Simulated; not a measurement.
# V_F in MgF2 (P4_2/mnm), charge +1

Aim: the structure, spin and electronic states of V_F in MgF2 (P4_2/mnm) with charge +1. The model is a cell of 72 host atoms with 1 F taken out.

Method: plane-wave PAW DFT, PBEsol; relaxation and single points of a defect supercell at fixed charge in a uniform background.

### 1. The structure

The cell holds 71 atoms: 24 Mg and 47 F. Cell: a = 9.279 Å, b = 9.279 Å, c = 9.191 Å, α = 90.0°, β = 90.0°, γ = 90.0°. It derives from MgF2 (space group P4_2/mnm). Nearest the centre at fractional (0.402, 0.598, 0.500): Mg25 at 1.99 Å, Mg61 at 2.00 Å, Mg67 at 2.00 Å, F47 at 2.58 Å, F70 at 2.82 Å, F64 at 2.82 Å, F9 at 2.82 Å, F15 at 2.82 Å. The cell carries charge +1.

Screening for the image-charge correction: ε∞ = (2.03, 2.03, 2.06), ε0 = (5.73, 5.73, 4.84), from a response run on this crystal (DFPT, PBEsol) at that run's own cell.

The cell's shortest repeat is 9.2 Å.

### 2. Relaxing the atoms, PBEsol

Each atom starts 0.05 Å or so off its site in a random direction: a symmetric start keeps its symmetry, and would miss off-centre moves and Jahn–Teller distortions. Forces are taken at one point at (¼, ¼, ¼). The cell holds 1 electron fewer than the neutral one, with a uniform background that keeps it neutral on the whole.

The input, qp1.relax/input.yaml:

```yaml
crystal:
  lattice:
    - [9.27873723, 0.0, 0.0]
    - [0.0, 9.27873723, 0.0]
    - [0.0, 0.0, 9.19092355]
  atoms:
    - { symbol: Mg, position: [0.25, 0.25, 0.16666667] }
    - { symbol: Mg, position: [0.0, 0.0, 0.0] }
    - { symbol: F, position: [0.34826869, 0.34826869, 0.0] }
    - { symbol: F, position: [0.40173131, 0.09826869, 0.16666667] }
    - { symbol: F, position: [0.15173131, 0.15173131, 0.0] }
    - { symbol: F, position: [0.09826869, 0.40173131, 0.16666667] }
    - { symbol: Mg, position: [0.25, 0.25, 0.5] }
    - { symbol: Mg, position: [0.0, 0.0, 0.33333333] }
    - { symbol: F, position: [0.34826869, 0.34826869, 0.33333333] }
    - { symbol: F, position: [0.40173131, 0.09826869, 0.5] }
    - { symbol: F, position: [0.15173131, 0.15173131, 0.33333333] }
    - { symbol: F, position: [0.09826869, 0.40173131, 0.5] }
    - { symbol: Mg, position: [0.25, 0.25, 0.83333333] }
    - { symbol: Mg, position: [0.0, 0.0, 0.66666667] }
    - { symbol: F, position: [0.34826869, 0.34826869, 0.66666667] }
    - { symbol: F, position: [0.40173131, 0.09826869, 0.83333333] }
    - { symbol: F, position: [0.15173131, 0.15173131, 0.66666667] }
    - { symbol: F, position: [0.09826869, 0.40173131, 0.83333333] }
    - { symbol: Mg, position: [0.25, 0.75, 0.16666667] }
    - { symbol: Mg, position: [0.0, 0.5, 0.0] }
    - { symbol: F, position: [0.34826869, 0.84826869, 0.0] }
    - { symbol: F, position: [0.40173131, 0.59826869, 0.16666667] }
    - { symbol: F, position: [0.15173131, 0.65173131, 0.0] }
    - { symbol: F, position: [0.09826869, 0.90173131, 0.16666667] }
    - { symbol: Mg, position: [0.25, 0.75, 0.5] }
    - { symbol: Mg, position: [0.0, 0.5, 0.33333333] }
    - { symbol: F, position: [0.34826869, 0.84826869, 0.33333333] }
    - { symbol: F, position: [0.15173131, 0.65173131, 0.33333333] }
    - { symbol: F, position: [0.09826869, 0.90173131, 0.5] }
    - { symbol: Mg, position: [0.25, 0.75, 0.83333333] }
    - { symbol: Mg, position: [0.0, 0.5, 0.66666667] }
    - { symbol: F, position: [0.34826869, 0.84826869, 0.66666667] }
    - { symbol: F, position: [0.40173131, 0.59826869, 0.83333333] }
    - { symbol: F, position: [0.15173131, 0.65173131, 0.66666667] }
    - { symbol: F, position: [0.09826869, 0.90173131, 0.83333333] }
    - { symbol: Mg, position: [0.75, 0.25, 0.16666667] }
    - { symbol: Mg, position: [0.5, 0.0, 0.0] }
    - { symbol: F, position: [0.84826869, 0.34826869, 0.0] }
    - { symbol: F, position: [0.90173131, 0.09826869, 0.16666667] }
    - { symbol: F, position: [0.65173131, 0.15173131, 0.0] }
    - { symbol: F, position: [0.59826869, 0.40173131, 0.16666667] }
    - { symbol: Mg, position: [0.75, 0.25, 0.5] }
    - { symbol: Mg, position: [0.5, 0.0, 0.33333333] }
    - { symbol: F, position: [0.84826869, 0.34826869, 0.33333333] }
    - { symbol: F, position: [0.90173131, 0.09826869, 0.5] }
    - { symbol: F, position: [0.65173131, 0.15173131, 0.33333333] }
    - { symbol: F, position: [0.59826869, 0.40173131, 0.5] }
    - { symbol: Mg, position: [0.75, 0.25, 0.83333333] }
    - { symbol: Mg, position: [0.5, 0.0, 0.66666667] }
    - { symbol: F, position: [0.84826869, 0.34826869, 0.66666667] }
    - { symbol: F, position: [0.90173131, 0.09826869, 0.83333333] }
    - { symbol: F, position: [0.65173131, 0.15173131, 0.66666667] }
    - { symbol: F, position: [0.59826869, 0.40173131, 0.83333333] }
    - { symbol: Mg, position: [0.75, 0.75, 0.16666667] }
    - { symbol: Mg, position: [0.5, 0.5, 0.0] }
    - { symbol: F, position: [0.84826869, 0.84826869, 0.0] }
    - { symbol: F, position: [0.90173131, 0.59826869, 0.16666667] }
    - { symbol: F, position: [0.65173131, 0.65173131, 0.0] }
    - { symbol: F, position: [0.59826869, 0.90173131, 0.16666667] }
    - { symbol: Mg, position: [0.75, 0.75, 0.5] }
    - { symbol: Mg, position: [0.5, 0.5, 0.33333333] }
    - { symbol: F, position: [0.84826869, 0.84826869, 0.33333333] }
    - { symbol: F, position: [0.90173131, 0.59826869, 0.5] }
    - { symbol: F, position: [0.65173131, 0.65173131, 0.33333333] }
    - { symbol: F, position: [0.59826869, 0.90173131, 0.5] }
    - { symbol: Mg, position: [0.75, 0.75, 0.83333333] }
    - { symbol: Mg, position: [0.5, 0.5, 0.66666667] }
    - { symbol: F, position: [0.84826869, 0.84826869, 0.66666667] }
    - { symbol: F, position: [0.90173131, 0.59826869, 0.83333333] }
    - { symbol: F, position: [0.65173131, 0.65173131, 0.66666667] }
    - { symbol: F, position: [0.59826869, 0.90173131, 0.83333333] }
  host:
    repeats: [2, 2, 3]
    atoms:
      - { symbol: Mg, position: [0.5, 0.5, 0.5] }
      - { symbol: Mg, position: [0.0, 0.0, 0.0] }
      - { symbol: F, position: [0.69653738, 0.69653738, 0.0] }
      - { symbol: F, position: [0.80346262, 0.19653738, 0.5] }
      - { symbol: F, position: [0.30346262, 0.30346262, 0.0] }
      - { symbol: F, position: [0.19653738, 0.80346262, 0.5] }
total_charge: 1
basis:
  ecutwfc: 420
  xc_grid: 2
hamiltonian:
  xc: pbesol
  pseudopotentials: { kind: paw, paw: { folder: soft_1 }, xc_functional: pbe }
kpoints:
  mp_grid: { grid: [1, 1, 1], shift: [0.25, 0.25, 0.25] }
scf:
  occupations: { method: fixed }
  max_iter: 100
output:
  forces: true
  charged_corrections:
    epsilon: [2.03, 2.03, 2.06]
    static_epsilon: [5.73, 5.73, 4.84]
    defect_position: [0.401731, 0.598269, 0.5]
relax:
  f_tol: 0.02
  max_steps: 80
  random_displacement: { amplitude: 0.05, seed: 1045 }
checkpoint:
  write: "../qp1.relax.run"
  compress: false
  write_wavefunctions: true
  write_every: 100000
```

Run with:

```
> dft run input.yaml --threads 4 --pin off --max-ram 7536MiB --backend cpu --events-out ev --progress --plain --runs-dir out
```

Numbers of over 12 decimals in the logs are rounded to 6 here.

What it wrote:

```text
[... repeated set-up lines and file paths are left out, and long positions are rounded to six places ...]
Engine: dft, aarch64-unknown-linux-gnu
Pseudopotentials: kind: paw
Pseudopotential: Mg, paw, valence charge 10, recommended cutoff 420 eV (normal), soft_1/Mg.paw
Pseudopotential: F, paw, valence charge 7, recommended cutoff 420 eV (normal), soft_1/F.paw
Functional definition: PBEsol
  exchange = pbesol_x
  correlation = pbesol_c
Crystal: 71 atoms, lattice volume = 791.292 Å³
Basis set: ecut = 420 eV, 15483 PW (Γ), exchange–correlation on 128×128×128 points (8 copies of the dense FFT grid, shifted against one another)
Bands: 355, of which v1, the nominal top of the filled ones, is band 284 counted from 1 (283 counted from 0)
Symmetry: 1 space group operations
k-points: 1
Non-local potential: Mg, projectors of the file, l = 0: 3, l = 1: 2, l = 2: 1
Non-local potential: F, projectors of the file, l = 0: 2, l = 1: 2, l = 2: 1
PAW form: soft (Blöchl's): semilocal exchange-correlation on the pseudo side does not see the compensation charge
PAW frozen core: Mg, regenerated for the run's functional, and the local potential with it (the file was generated under x = pbe(κ = 0.804, μ = 0.219515), c = pbe(β = 0.066725))
PAW frozen core: F, regenerated for the run's functional, and the local potential with it (the file was generated under x = pbe(κ = 0.804, μ = 0.219515), c = pbe(β = 0.066725))
PAW one-centre angular grid: Mg, 110 points (default); XC on 64 Gauss nodes
PAW one-centre angular grid: F, 110 points (default); XC on 64 Gauss nodes
Initial density: superposition of atomic densities (chi_scale 0.1, normalization cell, long waves kept (reshape's long-wave potential 0.40 eV rms))
Initial wavefunctions: pseudopotential atomic-orbital guess
Functional: x = pbesol(κ = 0.804, μ = 0.123457), c = pbesol(β = 0.046)
SCF iter   1: F=—  HF=-83657.838510 eV  |F-HF|=—  |Δ(HF+E_count)|=         —  Δρ=1.17e-1  dr2=7.25e1  ethr=3.10e-3  ⟨swp⟩=4.0  Hψ=1053  notcnv=0  defer=69
preconditioner: auto → Resta (q_TF=auto, 2.582 Å⁻¹)  ε∞=3.0  [insulator: Δε(μ)=3.079 eV  Ē_g=18.120 eV  n_scr=250 (ndim 8)  ℏωp=25.6 eV  f_vac=0.005  ε∞_Penn≈3.0]
SCF iter   2: F=—  HF=-83635.928237 eV  |F-HF|=—  |Δ(HF+E_count)|=    2.19e1  Δρ=4.94e-2  dr2=1.68e1  ethr=3.10e-3  ⟨swp⟩=3.0  Hψ=645  notcnv=0  defer=69
SCF iter   3: F=—  HF=-83632.567340 eV  |F-HF|=—  |Δ(HF+E_count)|=    3.36e0  Δρ=1.94e-2  dr2=3.03e0  ethr=2.95e-3  ⟨swp⟩=3.0  Hψ=553  notcnv=0  defer=69
SCF iter   4: F=—  HF=-83631.839094 eV  |F-HF|=—  |Δ(HF+E_count)|=   7.28e-1  Δρ=4.34e-3  dr2=1.88e-1  ethr=5.34e-4  ⟨swp⟩=3.0  Hψ=434  notcnv=0  defer=69
SCF iter   5: F=—  HF=-83631.849773 eV  |F-HF|=—  |Δ(HF+E_count)|=   1.07e-2  Δρ=1.65e-3  dr2=1.55e-2  ethr=3.31e-5  ⟨swp⟩=3.0  Hψ=554  notcnv=0  defer=69
SCF iter   6: F=—  HF=-83631.863177 eV  |F-HF|=—  |Δ(HF+E_count)|=   1.34e-2  Δρ=1.28e-3  dr2=7.43e-3  ethr=2.73e-6  ⟨swp⟩=3.0  Hψ=554  notcnv=0  defer=69
SCF iter   7: F=—  HF=-83631.864154 eV  |F-HF|=—  |Δ(HF+E_count)|=   9.77e-4  Δρ=1.84e-4  dr2=2.02e-4  ethr=1.31e-6  ⟨swp⟩=2.0  Hψ=545  notcnv=0  defer=69
SCF iter   8: F=—  HF=-83631.864484 eV  |F-HF|=—  |Δ(HF+E_count)|=   3.29e-4  Δρ=6.53e-5  dr2=2.68e-5  ethr=3.56e-8  ⟨swp⟩=2.0  Hψ=643  notcnv=0  defer=69
SCF iter   9: F=-83631.864498 eV  HF=-83631.864497 eV  |F-HF|=1.57e-6  |Δ(HF+E_count)|=   1.28e-5  Δρ=2.49e-5  dr2=4.27e-6  ethr=1.76e-9  ⟨swp⟩=4.0  Hψ=1068  notcnv=0
SCF 1 converged in 9 iterations: F = -83631.864498 eV  dr2 = 4.27e-6
  greatest PAW one-centre occupation: 1.000 electrons in one spin orbital (limit 2), on the Mg atom at site 36 (counted from 0), in its partial waves of l = 0
relax step   1: F+E_penalty+E_count = -83631.86449813 eV  Δ(F+E_penalty+E_count) = +0.000e0 eV  max|allowed force component| = 2.479e0 eV/Å  Δτ_max = 0.0000 Å  (9 SCF iters, dr2 threshold 1.00e-5 eV, accepted)
[... the SCF cycles and remarks between the steps are left out from here to the last step ...]
relax step   2: F+E_penalty+E_count = -83633.39892126 eV  Δ(F+E_penalty+E_count) = -1.534e0 eV  max|allowed force component| = 1.100e0 eV/Å  Δτ_max = 0.1735 Å  (7 SCF iters, dr2 threshold 1.00e-4 eV, accepted)
relax step   3: F+E_penalty+E_count = -83634.13404150 eV  Δ(F+E_penalty+E_count) = -7.351e-1 eV  max|allowed force component| = 3.443e-2 eV/Å  Δτ_max = 0.1328 Å  (7 SCF iters, dr2 threshold 7.57e-5 eV, accepted)
relax step   4: F+E_penalty+E_count = -83634.13404523 eV  Δ(F+E_penalty+E_count) = -3.730e-6 eV  max|allowed force component| = 3.458e-2 eV/Å  Δτ_max = 0.0000 Å  (4 SCF iters, accepted)
SCF iter   1: F=—  HF=-83634.134382 eV  |F-HF|=—  |Δ(HF+E_count)|=         —  Δρ=9.03e-4  dr2=2.62e-3  ethr=1.09e-5  ⟨swp⟩=5.0  Hψ=629  notcnv=0  defer=69
SCF iter   2: F=—  HF=-83634.134065 eV  |F-HF|=—  |Δ(HF+E_count)|=   3.17e-4  Δρ=4.71e-4  dr2=7.51e-4  ethr=4.61e-7  ⟨swp⟩=2.0  Hψ=382  notcnv=0  defer=69
SCF iter   3: F=—  HF=-83634.133999 eV  |F-HF|=—  |Δ(HF+E_count)|=   6.58e-5  Δρ=6.32e-5  dr2=1.68e-5  ethr=1.32e-7  ⟨swp⟩=3.0  Hψ=484  notcnv=0  defer=67
SCF iter   4: F=—  HF=-83634.135676 eV  |F-HF|=—  |Δ(HF+E_count)|=   1.68e-3  Δρ=2.75e-5  dr2=3.08e-6  ethr=2.96e-9  ⟨swp⟩=2.0  Hψ=476  notcnv=0  defer=67
SCF iter   5: F=—  HF=-83634.135676 eV  |F-HF|=—  |Δ(HF+E_count)|=   1.23e-7  Δρ=9.74e-6  dr2=4.38e-7  ethr=5.43e-10  ⟨swp⟩=2.0  Hψ=475  notcnv=0  defer=67
SCF iter   6: F=-83634.135676 eV  HF=-83634.135676 eV  |F-HF|=1.26e-8  |Δ(HF+E_count)|=   7.19e-8  Δρ=3.11e-6  dr2=4.91e-8  ethr=1.76e-11  ⟨swp⟩=4.0  Hψ=1103  notcnv=0
SCF 5 converged in 6 iterations: F = -83634.135676 eV  dr2 = 4.91e-8
relax step   5: F+E_penalty+E_count = -83634.13567645 eV  Δ(F+E_penalty+E_count) = -1.631e-3 eV  max|allowed force component| = 3.272e-3 eV/Å  Δτ_max = 0.0086 Å  (6 SCF iters, accepted)
NSCF: frozen V_eff on 1 k-points
the band table was solved once a step of the walk had ended and its energy, with any forces and stress, was formed, with the checks that follow a solve (1504 applications of the Hamiltonian). They found nothing against the state; [...]
SCF converged after 6 iterations
Free energy (F): -83634.135676 eV
Harris-Foulkes:  -83634.135676 eV  (|F-HF|=1.26e-8)
Internal energy: -83634.135676 eV  (E = F + TS)
E sigma→0 (E₀):  -83634.135676 eV
Fermi energy:    2.059539 eV
--- Per-component energies (eV) ---
  E_band       = -9902.927596
  E_kinetic    = 11039.610770
  E_local      = -66644.030281  (includes V_loc(G=0)·N_el)
  E_nonlocal   = 8798.158416
  E_hartree    = 23398.294542
  E_xc         = -4223.697392
  E_vxc        = -5455.386432  (∫ρ·V_xc dr)
  E_paw        = -16275.241312  (= ΣΔE_a)
  E_vpaw       = -4437.902780  (= ΣTr[D̂ρ^β])
  E_aug_tail   = 0.029410  (compensation charges beyond the density's cutoff)
  E_ewald      = -39730.667330
  E_core_change = 3.407501  (= ΣΔE_core)
  E_smearing   = -0.000000  (= −TS)
  E_closure    = 0.000000  (closes the sum)
  E_deformation_potential = 12.718334  (in the stress; not in F)
  Σ components = -83634.135676   (vs F -83634.135676, Δ=0.00e0)
--- Forces (eV/Å), atoms counted from 1 ---
  atom   1  Mg    -0.00074682    -0.00036735    -0.00009060
  atom   2  Mg    -0.00078975     0.00059218    -0.00035469
  [... 6 atoms left out ...]
  atom   9  F     -0.00046678    -0.00045338    -0.00009805
  [... 5 atoms left out ...]
  atom  15  F     -0.00014197     0.00014141     0.00028589
  [... 9 atoms left out ...]
  atom  25  Mg     0.00023954    -0.00021555     0.00010344
  [... 2 atoms left out ...]
  atom  28  F     -0.00018080    -0.00036091     0.00009925
  [... 3 atoms left out ...]
  atom  32  F      0.00028150     0.00080519    -0.00001628
  [... 1 atom left out ...]
  atom  34  F     -0.00066502    -0.00049617     0.00030949
  [... 12 atoms left out ...]
  atom  47  F     -0.00178207     0.00058000    -0.00027898
  [... 13 atoms left out ...]
  atom  61  Mg     0.00327390    -0.00288061     0.00098025
  [... 5 atoms left out ...]
  atom  67  Mg     0.00295878    -0.00315121    -0.00054693
  [... 2 atoms left out ...]
  atom  70  F      0.00000379     0.00009348    -0.00001371
  [... 1 atom left out ...]
  max |Σ_I F_I| component: 1.38e-4 eV/Å
--- Charged-cell corrections in eV (Makov–Payne, q = +1.000 e, ε = [5.730, 5.730, 4.840]) ---
  F (periodic)     = -83634.135676  (uncorrected; the corrections below are reported, never added to it)
  E_corr1          = +0.406973  (monopole, q²α_M/2ε̄L, of the cell on which ε is isotropic)
  F Makov-Payne    = -83633.728704  (F + E_corr1; no measured alignment; for a localised charge, not one spread in a band: unchecked)
  no potential alignment in this run, which stands beside a crystal: run the host's input off dft write-host-input, and read the two finished runs by dft place-levels (neither reads a slab, a wire or a sheet, whose cell leaves a vacuum)
--- Band table (eV) ---
  k-point 0: bands = ["-68.8308", "-68.8305", "-68.7299", "-68.3640", [... 347 left out ...] "17.6642", "17.7116", "17.7262", "17.7576"]
--- Relaxed structure (5 steps of the walk, 5 accepted, 0 SCFs on fresh bases) ---
  F+E_penalty+E_count = -83634.13567645 eV   max|allowed force component| = 3.272e-3 eV/Å
  atoms:
    - { symbol: Mg, position: [0.249183, 0.250192, 0.166153] }
    - { symbol: Mg, position: [0.004749, -0.004768, -0.000215] }
    [... 6 atoms left out ...]
    - { symbol: F, position: [0.349754, 0.354477, 0.336164] }
    [... 5 atoms left out ...]
    - { symbol: F, position: [0.349763, 0.354457, 0.663384] }
    [... 9 atoms left out ...]
    - { symbol: Mg, position: [0.231119, 0.768867, 0.499772] }
    [... 2 atoms left out ...]
    - { symbol: F, position: [0.159650, 0.647752, 0.340160] }
    [... 3 atoms left out ...]
    - { symbol: F, position: [0.352282, 0.840246, 0.659387] }
    [... 1 atom left out ...]
    - { symbol: F, position: [0.159679, 0.647745, 0.659377] }
    [... 12 atoms left out ...]
    - { symbol: F, position: [0.588625, 0.411456, 0.499774] }
    [... 13 atoms left out ...]
    - { symbol: Mg, position: [0.514948, 0.485043, 0.316302] }
    [... 5 atoms left out ...]
    - { symbol: Mg, position: [0.514952, 0.485044, 0.683240] }
    [... 2 atoms left out ...]
    - { symbol: F, position: [0.645475, 0.650283, 0.663399] }
    [... 1 atom left out ...]
```

Run time: 88 s. Hardware: 4 threads of Arm Neoverse V1, shared host; peak memory 1.7 GiB; 5.4 min of CPU time.

Relaxation path:

```csv
step,energy less that of the first step (eV),largest force component (eV/Å)
1,0.0000,2.4786
2,-1.5344,1.1004
3,-2.2695,0.0344
4,-2.2695,0.0346
5,-2.2712,0.0033
```

The atoms that moved most (Å, from the sites as typed, ahead of the random displacement, the mean shift of all atoms taken out):

| atom | dx | dy | dz | length |
| --- | --- | --- | --- | --- |
| Mg25 | -0.178 | 0.178 | 0.000 | 0.251 |
| Mg61 | 0.136 | -0.136 | -0.154 | 0.247 |
| Mg67 | 0.136 | -0.136 | 0.154 | 0.247 |
| F47 | -0.092 | 0.093 | 0.000 | 0.131 |
| F29 | -0.092 | 0.093 | 0.000 | 0.130 |
| F41 | 0.051 | -0.050 | -0.109 | 0.130 |
| F53 | 0.050 | -0.050 | 0.109 | 0.130 |
| F27 | 0.035 | -0.072 | 0.065 | 0.103 |

The largest force component ends at 0.0033 eV/Å, within the tolerance of 0.02 eV/Å. The energy fell by 2.27 eV, counted from the randomly displaced start.

Neighbours of the ideal centre at the end:

```csv
atom,distance (Å)
Mg25,2.239
Mg67,2.246
Mg61,2.249
F47,2.452
F32,2.720
F34,2.720
F27,2.722
F28,2.723
F70,2.757
F15,2.758
F64,2.759
F9,2.760
```

(Part 1 of 2 ends here.)

[Logs are printed without paths, hosts, clocks, repeated set-up lines and the standing remarks that a program may print on its own settings, such as how far it seeks lower states.]

[Hosts, paths, dates, database ids (printed as entryN), source tags and the programs' standing remarks are cut or masked in the printed files.]

[A defect's name tells the site on which it was built; relaxed atoms can leave that site.]

[For some hosts the program warned that the k-mesh of the response run may be too coarse for force constants and the static dielectric constant; such warnings are not shown here.]
